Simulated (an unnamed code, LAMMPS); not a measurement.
## Gaps and forces of amorphous 64SiO2-25Y2O3-11Al2O3 (mol %) (164 atoms) up the ladder of functionals

Wanted: a ladder of functionals for amorphous 64SiO2-25Y2O3-11Al2O3 (mol %) (164 atoms) at one geometry.

Main program and level: unnamed code; Kohn-Sham DFT, PBE, PAW (set soft_2), plane waves.

Report form: the programs' logs are mostly left out.

### Step 1. The structure

The cell holds 164 atoms: 28 Si, 22 Y, 10 Al and 104 O. Cell: a = 13.250 Å, b = 13.250 Å, c = 13.250 Å, α = 90.0°, β = 90.0°, γ = 90.0°. 164 atoms (28 Si, 22 Er, 10 Al, 104 O) placed at random at 4.5 g/cm³, melted at 5000 K for 10 ps at fixed volume with the Morse and Coulomb pair potential with partial charges (Pedone, Malavasi, Menziani, Cormack and Segre, J. Phys. Chem. B 110, 11780 (2006)). Quenched from 5000 K to 300 K at 300 K/ps and fixed volume, held 10 ps at zero pressure, then minimised at fixed cell. Then Er was replaced by Y and the cell scaled by 1.01 (the potential has no terms for the new elements, so the cell is a start for a DFT relaxation).

Limits known from the start: The quench rate of 300 K/ps far exceeds what a furnace or splat quench reaches, so expect more defects and frozen-in strain than in a real sample. The starting topology of bonds comes from the classical model, and needn't be the one that DFT or experiment would give. Sampling is at Γ alone, for a cell whose shortest periodic width is 13 Å.

### Step 2. How the cell was made

A classical potential supplies the starting structure, since it reaches far longer times than DFT.

This step: classical MD, Morse and Coulomb pair potential with partial charges (Pedone, Malavasi, Menziani, Cormack and Segre, J. Phys. Chem. B 110, 11780 (2006)) (LAMMPS 22 Jul 2025 - Update 4).

The input, in.lmp:

```
# melt-quench of Si28Er22Al10O104
units metal
atom_style charge
boundary p p p
region box block 0 13.3129 0 13.3129 0 13.3129
create_box 4 box
mass 1 28.0850   # Si
mass 2 167.2590   # Er
mass 3 26.9815   # Al
mass 4 15.9990   # O
create_atoms 1 random 28 422297 NULL overlap 1.5 maxtry 2000
create_atoms 2 random 22 422304 NULL overlap 1.5 maxtry 2000
create_atoms 3 random 10 422311 NULL overlap 1.5 maxtry 2000
create_atoms 4 random 104 422318 NULL overlap 1.5 maxtry 2000
pair_style hybrid/overlay pedone 5.5 coul/long 8.0
pair_coeff * * coul/long
pair_coeff 1 4 pedone 0.340554 2.006700 2.100000 1   # Si-O
pair_coeff 2 4 pedone 0.040448 2.294078 2.837722 3   # Er-O
pair_coeff 3 4 pedone 0.361581 1.900442 2.164818 0.9   # Al-O
pair_coeff 4 4 pedone 0.042395 1.379316 3.618701 22   # O-O
set type 1 charge 2.4
set type 2 charge 1.8
set type 3 charge 1.8
set type 4 charge -1.2
kspace_style pppm 1.0e-4
neigh_modify delay 0 every 1 check yes
thermo_style custom step time temp pe press density
thermo_modify norm yes
timestep 0.002
thermo 100
min_style cg
minimize 1e-4 1e-4 200 2000
reset_timestep 0
velocity all create 5000 422298 mom yes dist gaussian
# [... 14 lines left out ...]
thermo 1666
fix md all npt temp 300 300 0.2 iso 0 0 2
run 5000 post no
unfix md
thermo 100
min_style cg
minimize 0 1e-3 2000 20000
write_dump all custom glass.dump id type xs ys zs modify sort id
```

Started as:

```console
$ lmp -in in.lmp -log none -nocite
```

### Step 3. Plane-wave single point

This run is the reference for what follows, at a cutoff of 420 eV.

The input, input.yaml:

```yaml
crystal:
  lattice:
    - [13.2503, 0.0, 0.0]
    - [0.0, 13.2503, 0.0]
    - [0.0, 0.0, 13.2503]
  atoms:
    - { symbol: Si, position: [0.31948, 0.81984, 0.60563] }
    - { symbol: Si, position: [0.75154, 0.00861, 0.31622] }
    - { symbol: Si, position: [0.1096, 0.83758, 0.10274] }
    - { symbol: Si, position: [0.94552, 0.76516, 0.70432] }
    - { symbol: Si, position: [0.83696, 0.22436, 0.56524] }
    - { symbol: Si, position: [0.88123, 0.46083, 0.79848] }
    - { symbol: Si, position: [0.54414, 0.84006, 0.64377] }
    - { symbol: Si, position: [0.83716, 0.37264, 0.99289] }
    - { symbol: Si, position: [0.42161, 0.46722, 0.93632] }
    - { symbol: Si, position: [0.50803, 0.52882, 0.58368] }
    - { symbol: Si, position: [0.0261, 0.97023, 0.60757] }
    - { symbol: Si, position: [0.14455, 0.06905, 0.11379] }
    - { symbol: Si, position: [0.30002, 0.99163, 0.2709] }
    - { symbol: Si, position: [0.044, 0.55571, 0.66468] }
    - { symbol: Si, position: [0.26745, 0.46262, 0.10775] }
    - { symbol: Si, position: [0.99902, 0.37694, 0.52152] }
    - { symbol: Si, position: [0.53365, 0.08152, 0.5925] }
    - { symbol: Si, position: [0.88228, 0.1366, 0.95938] }
    - { symbol: Si, position: [0.09159, 0.77951, 0.88518] }
    - { symbol: Si, position: [0.29826, 0.06883, 0.62628] }
    - { symbol: Si, position: [0.72625, 0.9972, 0.84503] }
    - { symbol: Si, position: [0.1983, 0.3422, 0.78759] }
    - { symbol: Si, position: [0.17026, 0.86401, 0.441] }
    - { symbol: Si, position: [0.37195, 0.50065, 0.32389] }
    - { symbol: Si, position: [0.49098, 0.00485, 0.37626] }
    - { symbol: Si, position: [0.81549, 0.39453, 0.21986] }
    - { symbol: Si, position: [0.51921, 0.19296, 0.12602] }
    - { symbol: Si, position: [0.03298, 0.72205, 0.30388] }
    - { symbol: "Y", position: [0.71856, 0.23872, 0.75688] }
    - { symbol: "Y", position: [0.7716, 0.93324, 0.57582] }
    - { symbol: "Y", position: [0.61999, 0.55814, 0.82564] }
    - { symbol: "Y", position: [0.54367, 0.74337, 0.40554] }
    [... 126 atom lines left out ...]
    - { symbol: O, position: [0.84081, 0.79783, 0.51419] }
    - { symbol: O, position: [0.40727, 0.55302, 0.85444] }
    - { symbol: O, position: [0.13008, 0.31943, 0.26236] }
    - { symbol: O, position: [0.9879, 0.52195, 0.7745] }
    - { symbol: O, position: [0.43664, 0.59598, 0.28594] }
    - { symbol: O, position: [0.56993, 0.27749, 0.05139] }
kpoints:
  mp_grid: { grid: [1, 1, 1] }
hamiltonian:
  xc: pbe
scf:
  occupations: { method: fixed }
output:
  forces: true
  stress: true
  populations: true
  dos:
    method: { smearing: { sigma: 0.08 } }
    de: 0.1
    projected: { site_lists: { Al: [Al], O: [O], Si: [Si], "Y": ["Y"] } }
  eigenvalues: true
  write_density: true
  write_potential: true
  volumetric_format: npy
```

Started as:

```console
$ dft run input.yaml --threads 4 --pin off --max-ram 15872MiB --backend cpu --events-out ev --progress --plain --runs-dir out
```

It took 97 s on 4 threads of Arm Neoverse V1, shared host; peak memory 3.9 GiB.

The run gave:

- free energy: -167088.2939 eV
- free energy per atom: -1018.8311 eV/atom
- SCF cycles: 10
- pressure: 0.3781 GPa
- r.m.s. force component: 0.75 eV/Å
- longest force: 2.728 eV/Å
- Fermi energy: 5.521 eV
- gap (highest filled to lowest empty level): 2.798 eV
- spilling of the projection: 0.008798

The r.m.s. force component of 0.75 eV/Å and the pressure of 0.38 GPa set the scale for the differences below.

### Step 4. Functional HSE06

HSE06 mixes in a quarter of exact exchange at short range, which counters self-interaction, at a higher cost.

This step: Kohn-Sham DFT, HSE06, PAW (set soft_2), plane waves (unnamed code).

input.yaml: that of step 3 with these lines changed.

```diff
@@ -10,3 +10,3 @@
 hamiltonian:
-  xc: pbe
+  xc: hse06
 scf:
@@ -22,4 +22 @@
   eigenvalues: true
-  write_density: true
-  write_potential: true
-  volumetric_format: npy
```

Wall time 32 min (4 threads); peak memory 11 GiB.

The program notes that the exchange threshold is loose for the stress and the SCF threshold is loose for the stress.

Forces differ from the reference by 175 meV/Å r.m.s., 23 % of their size; the pressure by -4.2 GPa and the gap by +1.5 eV. It took 32 min and 19 cycles; the reference's time can't be set against it, since the two runs asked for unlike analyses.

Numbers from this run:

| Quantity | Value |
| --- | --- |
| free energy | -167151.1326 eV |
| free energy per atom | -1019.2142 eV/atom |
| SCF cycles | 19 |
| pressure | -3.847 GPa |
| r.m.s. force component | 0.6706 eV/Å |
| longest force | 2.435 eV/Å |
| Fermi energy | 4.393 eV |
| gap (highest filled to lowest empty level) | 4.267 eV |
| spilling of the projection | 0.00915 |

Length of the force by element and coordination:

```tsv
element	coordination	atoms	mean length of the force (eV/Å)	spread	least	most
Al	all	10	0.961	0.328	0.485	1.49
O	all	104	0.948	0.431	0.170	2.21
O	2	35	0.963	0.466	0.170	2.21
O	3	64	0.934	0.412	0.219	1.97
O	4	5	1.02	0.399	0.575	1.50
Si	all	28	1.48	0.500	0.510	2.43
Y	all	22	1.05	0.488	0.336	2.43
Y	5	7	0.861	0.282	0.418	1.35
Y	6	11	1.25	0.519	0.632	2.43
Y	7	3	0.957	0.491	0.336	1.54
Y	8	1	0.523	0	0.523	0.523
```

Löwdin charges by element and coordination (they lack the spilled electrons, 0.056 e an atom on average):

```tsv
element	coordination	atoms	mean charge (e)	spread	least	most
Al	all	10	1.35	0.0338	1.29	1.42
O	all	104	-0.830	0.0269	-0.913	-0.760
O	2	35	-0.843	0.0256	-0.913	-0.804
O	3	64	-0.824	0.0254	-0.883	-0.760
O	4	5	-0.817	0.0191	-0.85	-0.791
Si	all	28	1.77	0.0359	1.69	1.85
Y	all	22	1.47	0.0387	1.38	1.52
Y	5	7	1.46	0.0263	1.42	1.49
Y	6	11	1.47	0.0448	1.38	1.52
Y	7	3	1.49	0.0152	1.48	1.52
Y	8	1	1.42	0	1.42	1.42
```

States in the cell by windows of 1 eV, zero at the Fermi level; the larger projections on atomic orbitals stand beside the total:

```tsv
from (eV)	to (eV)	total	O p	Y d
-14	-11	0.0	0.0	0.0
-11	-10	7.8	5.3	0.0
-10	-9	12.2	8.3	0.1
-9	-8	18.0	12.7	0.2
-8	-7	22.4	16.5	0.4
-7	-6	45.4	34.3	1.3
-6	-5	65.4	51.3	2.7
-5	-4	95.5	80.0	4.3
-4	-3	116.4	102.4	6.2
-3	-2	117.0	106.6	4.7
-2	-1	96.6	90.5	2.5
-1	0	26.4	24.9	0.5
0	1	1.1	1.0	0.0
1	4	0.0	0.0	0.0
4	5	6.7	0.4	3.7
```

The curve was stored every 0.10 eV, coarse against its broadening of 0.08 eV, so these counts are rough.

With fixed occupations the program's Fermi level is the highest filled level; weight inside the gap is the broadening of levels at its edges.

Between -26 and -14 eV lie 340 more states.

The stored curve holds about 964 of the 1008 electrons; the rest, give or take the few that broadening carries across the Fermi level, lie in deeper levels below its range.

The levels nearest the highest filled one (over half full), pooled over k-points and spins:

```tsv
level less the highest filled one (eV)	occupation
-0.541	2
-0.457	2
-0.422	2
-0.231	2
-0.12	2
0	2
4.27	0
4.72	0
4.92	0
5.02	0
5.08	0
5.20	0
```

### Step 5. Functional r2SCAN (500 eV)

The meta-GGA r2SCAN uses the kinetic energy density as well as the density and its gradient. Besides, the cutoff goes from 420 to 500 eV.

This step: Kohn-Sham DFT, r2SCAN, PAW (set soft_2), plane waves (unnamed code).

input.yaml: that of step 4 with these lines changed.

```diff
@@ -10,3 +10,3 @@
 hamiltonian:
-  xc: hse06
+  xc: r2scan
 scf:
```

Elapsed: 3.1 min, on 4 threads; peak memory 7.4 GiB; 12 min of CPU time.

Forces differ from the reference by 154 meV/Å r.m.s., 21 % of their size; the pressure by -3.9 GPa and the gap by +0.44 eV. It took 3.1 min and 10 cycles; the reference's time can't be set against it, since the two runs asked for unlike analyses.

### Step 6. Functional LDA

LDA has no gradient correction and tends to overbind.

This step: Kohn-Sham DFT, LDA, PAW (set soft_2), plane waves (unnamed code).

input.yaml: that of step 5 with these lines changed.

```diff
@@ -10,3 +10,3 @@
 hamiltonian:
-  xc: r2scan
+  xc: lda
 scf:
```

Run time: 97 s. Hardware: 4 threads; peak memory 3.7 GiB; 6.4 min of CPU time.

Forces differ from the reference by 147 meV/Å r.m.s., 20 % of their size; the pressure by -7.2 GPa and the gap by -0.18 eV.

### Step 7. Functional PBEsol

PBEsol restores the gradient expansion of exchange for slowly varying densities and usually gives shorter bonds in solids than PBE.

This step: Kohn-Sham DFT, PBEsol, PAW (set soft_2), plane waves (unnamed code).

input.yaml: that of step 6 with these lines changed.

```diff
@@ -10,3 +10,3 @@
 hamiltonian:
-  xc: lda
+  xc: pbesol
 scf:
```

The job ended after 1.7 min (4 threads; peak memory 3.9 GiB; 6.7 min of CPU time).

Forces differ from the reference by 52 meV/Å r.m.s., 6.9 % of their size; the pressure by -3.3 GPa and the gap by -0.053 eV.

### Step 8. A run with a doubtful setting

The input is spoilt on purpose; the run shows how that looks.

This step: Kohn-Sham DFT, PBE, PAW (set soft_2), plane waves (unnamed code).

The input, input.yaml:

```yaml
crystal:
  lattice:
    - [13.2503, 0.0, 0.0]
    - [0.0, 13.2503, 0.0]
    - [0.0, 0.0, 13.2503]
  atoms:
    - { symbol: Si, position: [0.31948, 0.81984, 0.60563] }
    - { symbol: Si, position: [0.75154, 0.00861, 0.31622] }
    - { symbol: Si, position: [0.1096, 0.83758, 0.10274] }
    - { symbol: Si, position: [0.94552, 0.76516, 0.70432] }
    - { symbol: Si, position: [0.83696, 0.22436, 0.56524] }
    - { symbol: Si, position: [0.88123, 0.46083, 0.79848] }
    - { symbol: Si, position: [0.54414, 0.84006, 0.64377] }
    - { symbol: Si, position: [0.83716, 0.37264, 0.99289] }
    - { symbol: Si, position: [0.42161, 0.46722, 0.93632] }
    - { symbol: Si, position: [0.50803, 0.52882, 0.58368] }
    - { symbol: Si, position: [0.0261, 0.97023, 0.60757] }
    - { symbol: Si, position: [0.14455, 0.06905, 0.11379] }
    - { symbol: Si, position: [0.30002, 0.99163, 0.2709] }
    - { symbol: Si, position: [0.044, 0.55571, 0.66468] }
    - { symbol: Si, position: [0.26745, 0.46262, 0.10775] }
    - { symbol: Si, position: [0.99902, 0.37694, 0.52152] }
    - { symbol: Si, position: [0.53365, 0.08152, 0.5925] }
    - { symbol: Si, position: [0.88228, 0.1366, 0.95938] }
    - { symbol: Si, position: [0.09159, 0.77951, 0.88518] }
    - { symbol: Si, position: [0.29826, 0.06883, 0.62628] }
    - { symbol: Si, position: [0.72625, 0.9972, 0.84503] }
    - { symbol: Si, position: [0.1983, 0.3422, 0.78759] }
    - { symbol: Si, position: [0.17026, 0.86401, 0.441] }
    - { symbol: Si, position: [0.37195, 0.50065, 0.32389] }
    - { symbol: Si, position: [0.49098, 0.00485, 0.37626] }
    - { symbol: Si, position: [0.81549, 0.39453, 0.21986] }
    - { symbol: Si, position: [0.51921, 0.19296, 0.12602] }
    - { symbol: Si, position: [0.03298, 0.72205, 0.30388] }
    - { symbol: "Y", position: [0.71856, 0.23872, 0.75688] }
    - { symbol: "Y", position: [0.7716, 0.93324, 0.57582] }
    - { symbol: "Y", position: [0.61999, 0.55814, 0.82564] }
    - { symbol: "Y", position: [0.54367, 0.74337, 0.40554] }
    [... 126 atom lines left out ...]
    - { symbol: O, position: [0.84081, 0.79783, 0.51419] }
    - { symbol: O, position: [0.40727, 0.55302, 0.85444] }
    - { symbol: O, position: [0.13008, 0.31943, 0.26236] }
    - { symbol: O, position: [0.9879, 0.52195, 0.7745] }
    - { symbol: O, position: [0.43664, 0.59598, 0.28594] }
    - { symbol: O, position: [0.56993, 0.27749, 0.05139] }
kpoints:
  mp_grid: { grid: [1, 1, 1] }
hamiltonian:
  xc: pbe
scf:
  occupations: { method: fixed }
  max_iter: 50
output:
  forces: true
```

Elapsed: 4.4 min, on 4 threads; peak memory 3.5 GiB.

The SCF closed, but on a changed input, so its numbers are not taken as the system's.

The fault in the input: atoms that overlap (crystal.atoms[137].position = [0.19956499, 0.53988, 0.65049]). The fix is to restore the position.

### Step 9. All settings compared

Each row is set against the plane-wave reference (Kohn-Sham DFT, PBE, PAW (set soft_2), plane waves; r.m.s. force component 0.750 eV/Å). Times are for 4 threads of Arm Neoverse V1, shared host. The reference's time includes grids, which some other runs skip.

```tsv
run	Δ force, r.m.s. (meV/Å)	share of r.m.s. force (%)	Δ pressure (GPa)	Δ gap (eV)	cycles	time	host memory (GiB)
reference	-	-	-	-	10	97 s	3.9
functional HSE06	175	23.4	-4.22	1.47	19	32 min	11
functional r2SCAN (500 eV)	154	20.5	-3.93	0.439	10	3.1 min	7.4
functional LDA	147	19.6	-7.24	-0.177	11	97 s	3.7
functional PBEsol	52.0	6.94	-3.28	-0.0529	11	1.7 min	3.9
```

(Continued in part 2 of 2.)

[Logs are printed without paths, hosts, clocks, repeated set-up lines and the standing remarks that a program may print on its own settings, such as how far it seeks lower states.]

[Hosts, paths, dates, database ids (printed as entryN), source tags and the programs' standing remarks are cut or masked in the printed files.]
